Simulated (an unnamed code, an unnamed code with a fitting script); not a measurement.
# Volume and stiffness of CaF2 (Fluorite) on a ladder of methods

Do cheaper functionals agree with RPA on volume and stiffness of CaF2 (Fluorite)?

Main program and level: unnamed code; density functionals and EXX+RPA, plane waves.

### Step 1. Set-up

It takes space group Fm-3m (No. 225, cubic). The conventional cell has a = 5.462 Å, b = 5.462 Å, c = 5.462 Å, α = 90.00°, β = 90.00°, γ = 90.00°. Nearest to Ca lie 8 F at 2.37 Å. Nearest to F lie 4 Ca at 2.37 Å. Farther neighbours and most contacts between anions are not listed.

Geometry: measured (diffraction), cell scaled evenly, ions relaxed with LDA. The runs that relaxed it are not among those shown. The program's search for lower electronic states was switched off, so nothing shows that the state found is the lowest.

### Step 2. Energy LDA

This step: DFT, LDA, plane waves, PAW.

Contents of input.yaml:

```yaml
crystal:
  lattice:
    - [0.0, 2.731, 2.731]
    - [2.731, 0.0, 2.731]
    - [2.731, 2.731, 0.0]
  atoms:
    - { symbol: Ca, position: [0.0, 0.0, 0.0] }
    - { symbol: F, position: [0.25, 0.25, 0.25] }
    - { symbol: F, position: [0.75, 0.75, 0.75] }
kpoints:
  mp_grid: { grid: [8, 8, 8] }
hamiltonian:
  xc: lda
  pseudopotentials: { kind: paw, source: dft }
scf:
  occupations: { method: fixed }
  n_extra_bands: 5
  lower_state_search: "off"
  convergence: { dr2_threshold: 1.0e-09 }
output:
  eigenvalues: true
```

Started as:

```console
dft run input.yaml --threads 8 --pin off --max-ram 18432MiB --backend cpu --events-out ev --progress --plain --runs-dir out
```

Numbers of over 12 decimals in the logs are rounded to 6 here.

Output:

```text
scf.n_extra_bands = 5 over 12 filled bands (N_el = 24.0): the run solves 17 bands
Engine: dft, aarch64-unknown-linux-gnu
Pseudopotentials: kind: paw
Pseudopotential: Ca, paw, valence charge 10, recommended cutoff 520 eV (normal), Ca.paw
Pseudopotential: F, paw, valence charge 7, recommended cutoff 1050 eV (normal), F.paw
Functional definition: SPW92
  exchange = slater_x
  correlation = pw_c
Crystal: 3 atoms, lattice volume = 40.738 Å³
Basis set: ecut = 1050 eV, 3143 PW (Γ)
Bands: 17, of which v1, the nominal top of the filled ones, is band 12 counted from 1 (11 counted from 0)
Symmetry: 48 space group operations
Space group: Fm-3m (ITA 225), of the structure as read, at distance tolerance 3.4e-5 Å
k-points: 29 of 512
Non-local potential: Ca, projectors of the file, l = 0: 2, l = 1: 2, l = 2: 2, l = 3: 1
Non-local potential: F, projectors of the file, l = 0: 2, l = 1: 2, l = 2: 1
PAW form: soft (Blöchl's): semilocal exchange-correlation on the pseudo side does not see the compensation charge
PAW frozen core: Ca, regenerated for the run's functional, and the local potential with it (the file was generated under x = pbe(κ = 0.804, μ = 0.219515), c = pbe(β = 0.066725))
PAW frozen core: F, regenerated for the run's functional, and the local potential with it (the file was generated under x = pbe(κ = 0.804, μ = 0.219515), c = pbe(β = 0.066725))
PAW one-centre angular grid: Ca, 194 points (default); XC on 64 Gauss nodes
PAW one-centre angular grid: F, 110 points (default); XC on 64 Gauss nodes
Initial density: superposition of atomic densities (chi_scale 0.1, normalization cell, long waves kept (reshape's long-wave potential 0.00 eV rms))
Initial wavefunctions: pseudopotential atomic-orbital guess
Functional: x = slater, c = lda
SCF iter   1: F=—  HF=-3370.343661 eV  |F-HF|=—  |Δ(HF+E_count)|=         —  Δρ=1.89e-1  dr2=1.34e1  ethr=3.10e-3  ⟨swp⟩=4.9  Hψ=2557  notcnv=0  defer=76
preconditioner: auto → none  [insulator: Δε(μ)=3.802 eV  Ē_g=15.573 eV  n_scr=14 (ndim 8)  ℏωp=27.3 eV  f_vac=0.000  ε∞_Penn≈4.1]
SCF iter   2: F=—  HF=-3368.126713 eV  |F-HF|=—  |Δ(HF+E_count)|=    2.22e0  Δρ=1.46e-1  dr2=5.12e0  ethr=3.10e-3  ⟨swp⟩=4.0  Hψ=1414  notcnv=0  defer=48
SCF iter   3: F=—  HF=-3366.638633 eV  |F-HF|=—  |Δ(HF+E_count)|=    1.49e0  Δρ=1.87e-2  dr2=1.03e-1  ethr=3.10e-3  ⟨swp⟩=3.1  Hψ=1128  notcnv=0  defer=61
SCF iter   4: F=—  HF=-3366.630439 eV  |F-HF|=—  |Δ(HF+E_count)|=   8.19e-3  Δρ=7.14e-3  dr2=1.16e-2  ethr=4.29e-4  ⟨swp⟩=2.1  Hψ=800  notcnv=0  defer=78
SCF iter   5: F=—  HF=-3366.631296 eV  |F-HF|=—  |Δ(HF+E_count)|=   8.57e-4  Δρ=1.35e-3  dr2=6.23e-4  ethr=4.85e-5  ⟨swp⟩=3.0  Hψ=755  notcnv=0  defer=83
SCF iter   6: F=—  HF=-3366.631130 eV  |F-HF|=—  |Δ(HF+E_count)|=   1.66e-4  Δρ=2.79e-4  dr2=3.35e-5  ethr=2.59e-6  ⟨swp⟩=2.1  Hψ=704  notcnv=0  defer=83
SCF iter   7: F=—  HF=-3366.631125 eV  |F-HF|=—  |Δ(HF+E_count)|=   4.87e-6  Δρ=2.66e-5  dr2=1.49e-7  ethr=1.39e-7  ⟨swp⟩=2.1  Hψ=740  notcnv=0  defer=52
SCF iter   8: F=—  HF=-3366.631212 eV  |F-HF|=—  |Δ(HF+E_count)|=   8.72e-5  Δρ=2.97e-6  dr2=1.75e-9  ethr=6.21e-10  ⟨swp⟩=2.2  Hψ=795  notcnv=0  defer=38
SCF iter   9: F=-3366.631212 eV  HF=-3366.631212 eV  |F-HF|=7.73e-12  |Δ(HF+E_count)|=  5.07e-10  Δρ=2.27e-7  dr2=1.27e-11  ethr=4.17e-12  ⟨swp⟩=8.8  Hψ=2540  notcnv=0
SCF 1 converged in 9 iterations: F = -3366.631212 eV  dr2 = 1.27e-11
[...]
SCF converged after 9 iterations
Free energy (F): -3366.631212 eV
Harris-Foulkes:  -3366.631212 eV  (|F-HF|=7.73e-12)
Internal energy: -3366.631212 eV  (E = F + TS)
E sigma→0 (E₀):  -3366.631212 eV
Fermi energy:    2.887220 eV
--- Per-component energies (eV) ---
  E_band       = -193.131502
  E_kinetic    = 983.414035
  E_local      = -2455.574658  (includes V_loc(G=0)·N_el)
  E_nonlocal   = 591.857608
  E_hartree    = 632.761855
  E_xc         = -367.814640
  E_vxc        = -461.693607  (∫ρ·V_xc dr)
  E_paw        = -1118.394886  (= ΣΔE_a)
  E_vpaw       = -116.658712  (= ΣTr[D̂ρ^β])
  E_aug_tail   = 0.000221  (compensation charges beyond the density's cutoff)
  E_ewald      = -1633.390363
  E_core_change = 0.509616  (= ΣΔE_core)
  E_smearing   = -0.000000  (= −TS)
  E_closure    = 0.000000  (closes the sum)
  Σ components = -3366.631212   (vs F -3366.631212, Δ=0.00e0)
--- Band table (eV; the first three rows and the last of 29) ---
  k-point 0: bands = [... 8 lower, 0.7246, 2.6272, 2.6272, 2.6272, 9.8002, 11.9372, 11.9372, 14.0904, ... 1 higher]
  k-point 1: bands = [... 8 lower, 0.8559, 2.4371, 2.5534, 2.5534, 10.2058, 11.9703, 11.9703, 13.9366, ... 1 higher]
  k-point 2: bands = [... 8 lower, 1.1659, 2.0426, 2.3665, 2.3665, 11.1266, 12.0495, 12.0495, 13.6763, ... 1 higher]
  k-point 28: bands = [... 8 lower, 1.8229, 1.8229, 2.6009, 2.7953, 11.1057, 12.5473, 12.7398, 12.7398, ... 1 higher]
```

It took 0.61 s on 8 threads of Arm Neoverse V2, shared host; peak memory 0.46 GiB; 3.9 s of CPU time.

Total energy -3366.6312 eV.

### Step 3. Energy PBE

This step: DFT, PBE, plane waves, PAW.

Changes to input.yaml since step 2:

```diff
@@ -12,3 +12,3 @@
 hamiltonian:
-  xc: lda
+  xc: pbe
   pseudopotentials: { kind: paw, source: dft }
```

Output:

```text
[...]
Crystal: 3 atoms, lattice volume = 40.738 Å³
Basis set: ecut = 1050 eV, 3143 PW (Γ)
Bands: 17, of which v1, the nominal top of the filled ones, is band 12 counted from 1 (11 counted from 0)
Symmetry: 48 space group operations
[...]
k-points: 29 of 512
[...]
--- Band table (eV; the first three rows and the last of 29) ---
  k-point 0: bands = [... 8 lower, 1.2177, 3.0652, 3.0652, 3.0652, 10.6149, 12.4921, 12.4921, 14.5458, ... 1 higher]
  k-point 1: bands = [... 8 lower, 1.3442, 2.8855, 2.9940, 2.9940, 11.0144, 12.5246, 12.5246, 14.3969, ... 1 higher]
  k-point 2: bands = [... 8 lower, 1.6441, 2.5083, 2.8126, 2.8126, 11.9179, 12.6020, 12.6020, 14.1616, ... 1 higher]
  k-point 28: bands = [... 8 lower, 2.2807, 2.2807, 3.0434, 3.2305, 11.7702, 13.0703, 13.2550, 13.2550, ... 1 higher]
[key lines of the parts left out:]
SCF converged after 10 iterations
Free energy (F): -3439.826825 eV
Fermi energy:    3.320620 eV
```

Elapsed: 0.67 s, on 8 threads; peak memory 0.47 GiB; 4.1 s of CPU time.

Total energy -3439.8268 eV.

### Step 4. Energy PBE-D3(BJ)

This step: DFT, PBE with D3(BJ) dispersion, plane waves, PAW.

Changes to input.yaml since step 3:

```diff
@@ -14,2 +14,3 @@
   pseudopotentials: { kind: paw, source: dft }
+  dispersion: d3bj
 scf:
```

Output:

```text
[...]
Crystal: 3 atoms, lattice volume = 40.738 Å³
Basis set: ecut = 1050 eV, 3143 PW (Γ)
Bands: 17, of which v1, the nominal top of the filled ones, is band 12 counted from 1 (11 counted from 0)
Symmetry: 48 space group operations
[...]
k-points: 29 of 512
[...]
--- Band table (eV; the first three rows and the last of 29) ---
  k-point 0: bands = [... 8 lower, 1.2177, 3.0652, 3.0652, 3.0652, 10.6149, 12.4921, 12.4921, 14.5458, ... 1 higher]
  k-point 1: bands = [... 8 lower, 1.3442, 2.8855, 2.9940, 2.9940, 11.0144, 12.5246, 12.5246, 14.3969, ... 1 higher]
  k-point 2: bands = [... 8 lower, 1.6441, 2.5083, 2.8126, 2.8126, 11.9179, 12.6020, 12.6020, 14.1616, ... 1 higher]
  k-point 28: bands = [... 8 lower, 2.2807, 2.2807, 3.0434, 3.2305, 11.7702, 13.0703, 13.2550, 13.2550, ... 1 higher]
[key lines of the parts left out:]
SCF converged after 10 iterations
Free energy (F): -3440.296588 eV
Fermi energy:    3.320620 eV
```

Elapsed: 0.62 s, on 8 threads; peak memory 0.47 GiB; 4 s of CPU time.

Total energy -3440.2966 eV.

### Step 5. Energy HSE06

The screened hybrid is the usual rung above semilocal functionals: a quarter of exact exchange, cut off beyond a few ångström.

This step: DFT, HSE06, plane waves, PAW.

Changes to input.yaml since step 4:

```diff
@@ -10,7 +10,6 @@
 kpoints:
-  mp_grid: { grid: [8, 8, 8] }
+  mp_grid: { grid: [5, 5, 5] }
 hamiltonian:
-  xc: pbe
+  xc: hse06
   pseudopotentials: { kind: paw, source: dft }
-  dispersion: d3bj
 scf:
```

Output:

```text
[...]
davidson cushion auto → on  (no smearing: the cushion is to keep the highest requested band from converging to the state above it; pin scf.eigensolver.cushion to override)
Crystal: 3 atoms, lattice volume = 40.738 Å³
Basis set: ecut = 1050 eV, 3143 PW (Γ)
Bands: 17, of which v1, the nominal top of the filled ones, is band 12 counted from 1 (11 counted from 0)
Symmetry: 48 space group operations
[...]
k-points: 10 of 125
[...]
Fermi energy:    1.646405 eV
[...]
--- Band table (eV; the first three rows and the last of 10) ---
  k-point 0: bands = [... 8 lower, -0.4798, 1.4415, 1.4415, 1.4415, 11.0712, 13.5178, 13.5178, 15.7822, ... 1 higher]
  k-point 1: bands = [... 8 lower, -0.1723, 1.0398, 1.2651, 1.2651, 12.0112, 13.5926, 13.5926, 15.4375, ... 1 higher]
  k-point 2: bands = [... 8 lower, 0.3016, 0.5001, 0.9110, 0.9110, 13.5818, 13.7193, 13.7193, 14.9482, ... 1 higher]
  k-point 9: bands = [... 8 lower, 0.3711, 0.8194, 1.3729, 1.4845, 12.5713, 14.1122, 14.3287, 14.4967, ... 1 higher]
[key lines of the parts left out:]
Free energy (F): -3440.389486 eV
```

Elapsed: 6.6 s, on 8 threads; peak memory 3 GiB.

Total energy -3440.3895 eV.

### Step 6. Energy HSE06-D3(BJ)

This step: DFT, HSE06 with D3(BJ) dispersion, plane waves, PAW.

Changes to input.yaml since step 5:

```diff
@@ -14,2 +14,3 @@
   pseudopotentials: { kind: paw, source: dft }
+  dispersion: d3bj
 scf:
```

Output:

```text
[...]
Crystal: 3 atoms, lattice volume = 40.738 Å³
Basis set: ecut = 1050 eV, 3143 PW (Γ)
Bands: 17, of which v1, the nominal top of the filled ones, is band 12 counted from 1 (11 counted from 0)
Symmetry: 48 space group operations
[...]
k-points: 10 of 125
[...]
SCF iter   1: F=—  HF=-3443.580127 eV  |F-HF|=—  |Δ(HF+E_count)|=         —  Δρ=1.68e-1  dr2=1.10e1  ethr=1.00e-1  ⟨swp⟩=5.5  Hψ=637  notcnv=0
[...]
Fermi energy:    1.646405 eV
[...]
--- Band table (eV; the first three rows and the last of 10) ---
  k-point 0: bands = [... 8 lower, -0.4798, 1.4415, 1.4415, 1.4415, 11.0712, 13.5178, 13.5178, 15.7822, ... 1 higher]
  k-point 1: bands = [... 8 lower, -0.1723, 1.0398, 1.2651, 1.2651, 12.0112, 13.5926, 13.5926, 15.4375, ... 1 higher]
  k-point 2: bands = [... 8 lower, 0.3016, 0.5001, 0.9110, 0.9110, 13.5818, 13.7193, 13.7193, 14.9482, ... 1 higher]
  k-point 9: bands = [... 8 lower, 0.3711, 0.8194, 1.3729, 1.4845, 12.5713, 14.1122, 14.3287, 14.4967, ... 1 higher]
[key lines of the parts left out:]
Free energy (F): -3440.970895 eV
```

It took 6.6 s on 8 threads; peak memory 3 GiB.

Total energy -3440.9709 eV.

### Step 7. Energy RPA

The RPA correlation energy is summed at several response cutoffs, since it converges slowly from above.

This step: EXX+RPA on LDA, plane waves, norm-conserving pseudopotentials.

input.yaml, the sections that differ from step 6:

```yaml
hamiltonian:
  xc: lda
  pseudopotentials: { kind: nc, xc_functional: pbe }
scf:
  occupations: { method: fixed }
  lower_state_search: "off"
  convergence: { dr2_threshold: 1.0e-09 }
output:
  rpa_energy:
    ecut_chi_ladder: [204, 238, 272, 306, 340]
    long_wavelength: optical_limit
    n_empty_bands: 205
basis:
  ecutwfc: 1320.0
  xc_grid: 3
# crystal, kpoints: as in step 6
```

Output:

```text
[...]
Crystal: 3 atoms, lattice volume = 40.738 Å³
Basis set: ecut = 1320 eV, 4477 PW (Γ), exchange–correlation on 144×144×144 points (27 copies of the dense FFT grid, shifted against one another)
Bands: 16, of which v1, the nominal top of the filled ones, is band 12 counted from 1 (11 counted from 0)
Symmetry: 48 space group operations
[...]
k-points: 10 of 125
[...]
SCF iter   1: F=—  HF=-2421.573243 eV  |F-HF|=—  |Δ(HF+E_count)|=         —  Δρ=2.04e-1  dr2=1.45e1  ethr=3.10e-3  ⟨swp⟩=6.7  Hψ=940  notcnv=0  defer=13
[...]
SCF iter  10: F=-2417.523259 eV  HF=-2417.523259 eV  |F-HF|=5.03e-10  |Δ(HF+E_count)|=  3.80e-10  Δρ=2.25e-6  dr2=6.53e-10  ethr=4.17e-12  ⟨swp⟩=3.1  Hψ=321  notcnv=0
SCF 1 converged in 10 iterations: F = -2417.523259 eV  dr2 = 6.53e-10
NSCF: frozen V_eff on 10 k-points
EXX+RPA screening: q 1/10 (q-point 5)
EXX+RPA screening: q 2/10 (q-point 6)
EXX+RPA screening: q 3/10 (q-point 10)
EXX+RPA screening: q 4/10 (q-point 7)
EXX+RPA screening: q 5/10 (q-point 9)
EXX+RPA screening: q 6/10 (q-point 2)
EXX+RPA screening: q 7/10 (q-point 3)
EXX+RPA screening: q 8/10 (q-point 4)
EXX+RPA screening: q 9/10 (q-point 8)
EXX+RPA screening: q 10/10 (q-point 1)
[...]
SCF converged after 10 iterations
Free energy (F): -2417.523259 eV
[...]
Internal energy: -2417.523259 eV  (E = F + TS)
E sigma→0 (E₀):  -2417.523259 eV
Fermi energy:    2.972456 eV
[...]
--- Band table (eV; the first three rows and the last of 10) ---
  k-point 0: bands = [... 8 lower, 0.8485, 2.7735, 2.7735, 2.7735, 9.8252, 12.1288, 12.1288, 14.3437]
  k-point 1: bands = [... 8 lower, 1.1582, 2.3403, 2.5943, 2.5943, 10.7838, 12.2094, 12.2094, 14.0060]
  k-point 2: bands = [... 8 lower, 1.6304, 1.8000, 2.2529, 2.2529, 12.2863, 12.3368, 12.3368, 13.6013]
  k-point 9: bands = [... 8 lower, 1.7136, 2.1511, 2.6926, 2.8071, 11.3183, 12.7029, 12.9198, 13.0929]
--- EXX+RPA: 5×5×5 mesh (10 irreducible q, 455/1250 k–q pairs), 217 bands' worth read of 222 solved (the sum completed by the states above those read; Γ's head and wings end at those read), 12 occupied, 12 frequency nodes, the response taken to reach 1317.5 eV, pair-density box ratio 4, q→0 included in E_x (Coulomb truncated on the Wigner–Seitz cell) and E_c (k·p head, wings) ---
  smallest occupied→empty transition 6.853e0 eV, smallest direct gap 7.052e0 eV
  indirect gap at most 6.853e0 eV, over 10 k-points of the mesh
  bands read: the sum over 217 bands ends inside a degenerate multiplet in 3 slots, whose members it reads at an even weight; the widest, k=0: bands 217 to 219 (counted from 1) at 1/3 each
  E_x                     =      -370.161578 eV
  E_xc[n_v+n_c], E_xc[n_v] =      -510.801694, -387.332755 eV (parent functional, the pass's orbitals; any nonlocal part keeps n_c)
  E_c ladder  E_cut^χ (eV)   ⟨N_G⟩      E_cut^sphere (eV)      E_c (eV)
                  204.00      270.2            204.34        -31.183255
                  238.00      340.9            238.60        -33.012723
                  272.00      413.9            271.52        -34.384707
                  306.00      496.6            306.61        -35.536745
                  340.00      579.0            339.64        -36.402970
  E_c(E_cut→∞)            =       -40.856766 ± 0.193856 eV  (E_cut^-3/2 fit over 5 rungs)
  S(q), 6 of 9 wave vectors   |q| (1/Å)       S_0(q)   S_0 (bands read)   S_RPA(q)   (top rung; structure_factors; the frequency nodes sum S_0 to within 2.3e-6)
    ( 0.0000,  0.0000,  0.2000)    0.39849     0.019380           0.019155   0.012559
    ( 0.0000,  0.2000,  0.2000)    0.46014     0.025699           0.025400   0.016702
    ( 0.0000,  0.2000, -0.2000)    0.65073     0.049467           0.048862   0.032728
    ( 0.0000,  0.2000,  0.4000)    0.76305     0.066565           0.065729   0.044472
    ( 0.0000,  0.0000,  0.4000)    0.79698     0.071752           0.070836   0.048142
    ( 0.0000,  0.4000,  0.4000)    0.92028     0.093800           0.092574   0.063547
  core–valence xc dropped  : E_EXX =     -2276.883143 eV   E_EXX+RPA =     -2317.739909 eV
  core–valence xc semilocal: E_EXX =     -2400.352082 eV   E_EXX+RPA =     -2441.208848 eV
```

Run time: 1.7 min. Hardware: 8 threads; peak memory 1.5 GiB; 12 min of CPU time.

This step gave:

| Quantity | Value |
| --- | --- |
| exact exchange energy | -370.1616 eV |
| RPA correlation energy | -40.86 eV |

Extrapolated from these cutoffs, the correlation energy is -13.62 eV per atom (fit error 0.06); such a limit moves with the range of cutoffs.

RPA ladder, by row:

```tsv
response cutoff (eV)	mean plane waves	sphere-equivalent cutoff (eV)	correlation energy (eV)
204	270.2	204.3	-31.18
238	340.9	238.6	-33.01
272	413.9	271.5	-34.38
306	496.6	306.6	-35.54
340	579	339.6	-36.4
```

(Part 1 of 2 ends here.)

[Paths, hosts, dates, memory and timing lines, banners, echoed tables and standing remarks are left out of the program output.]

[Logs are printed without paths, hosts, clocks, repeated set-up lines and the standing remarks that a program may print on its own settings, such as how far it seeks lower states.]

[Runs of the session that timed out or met a known fault of the program may be left out.]

[Hosts, paths, dates, database ids (printed as entryN), source tags and the programs' standing remarks are cut or masked in the printed files.]
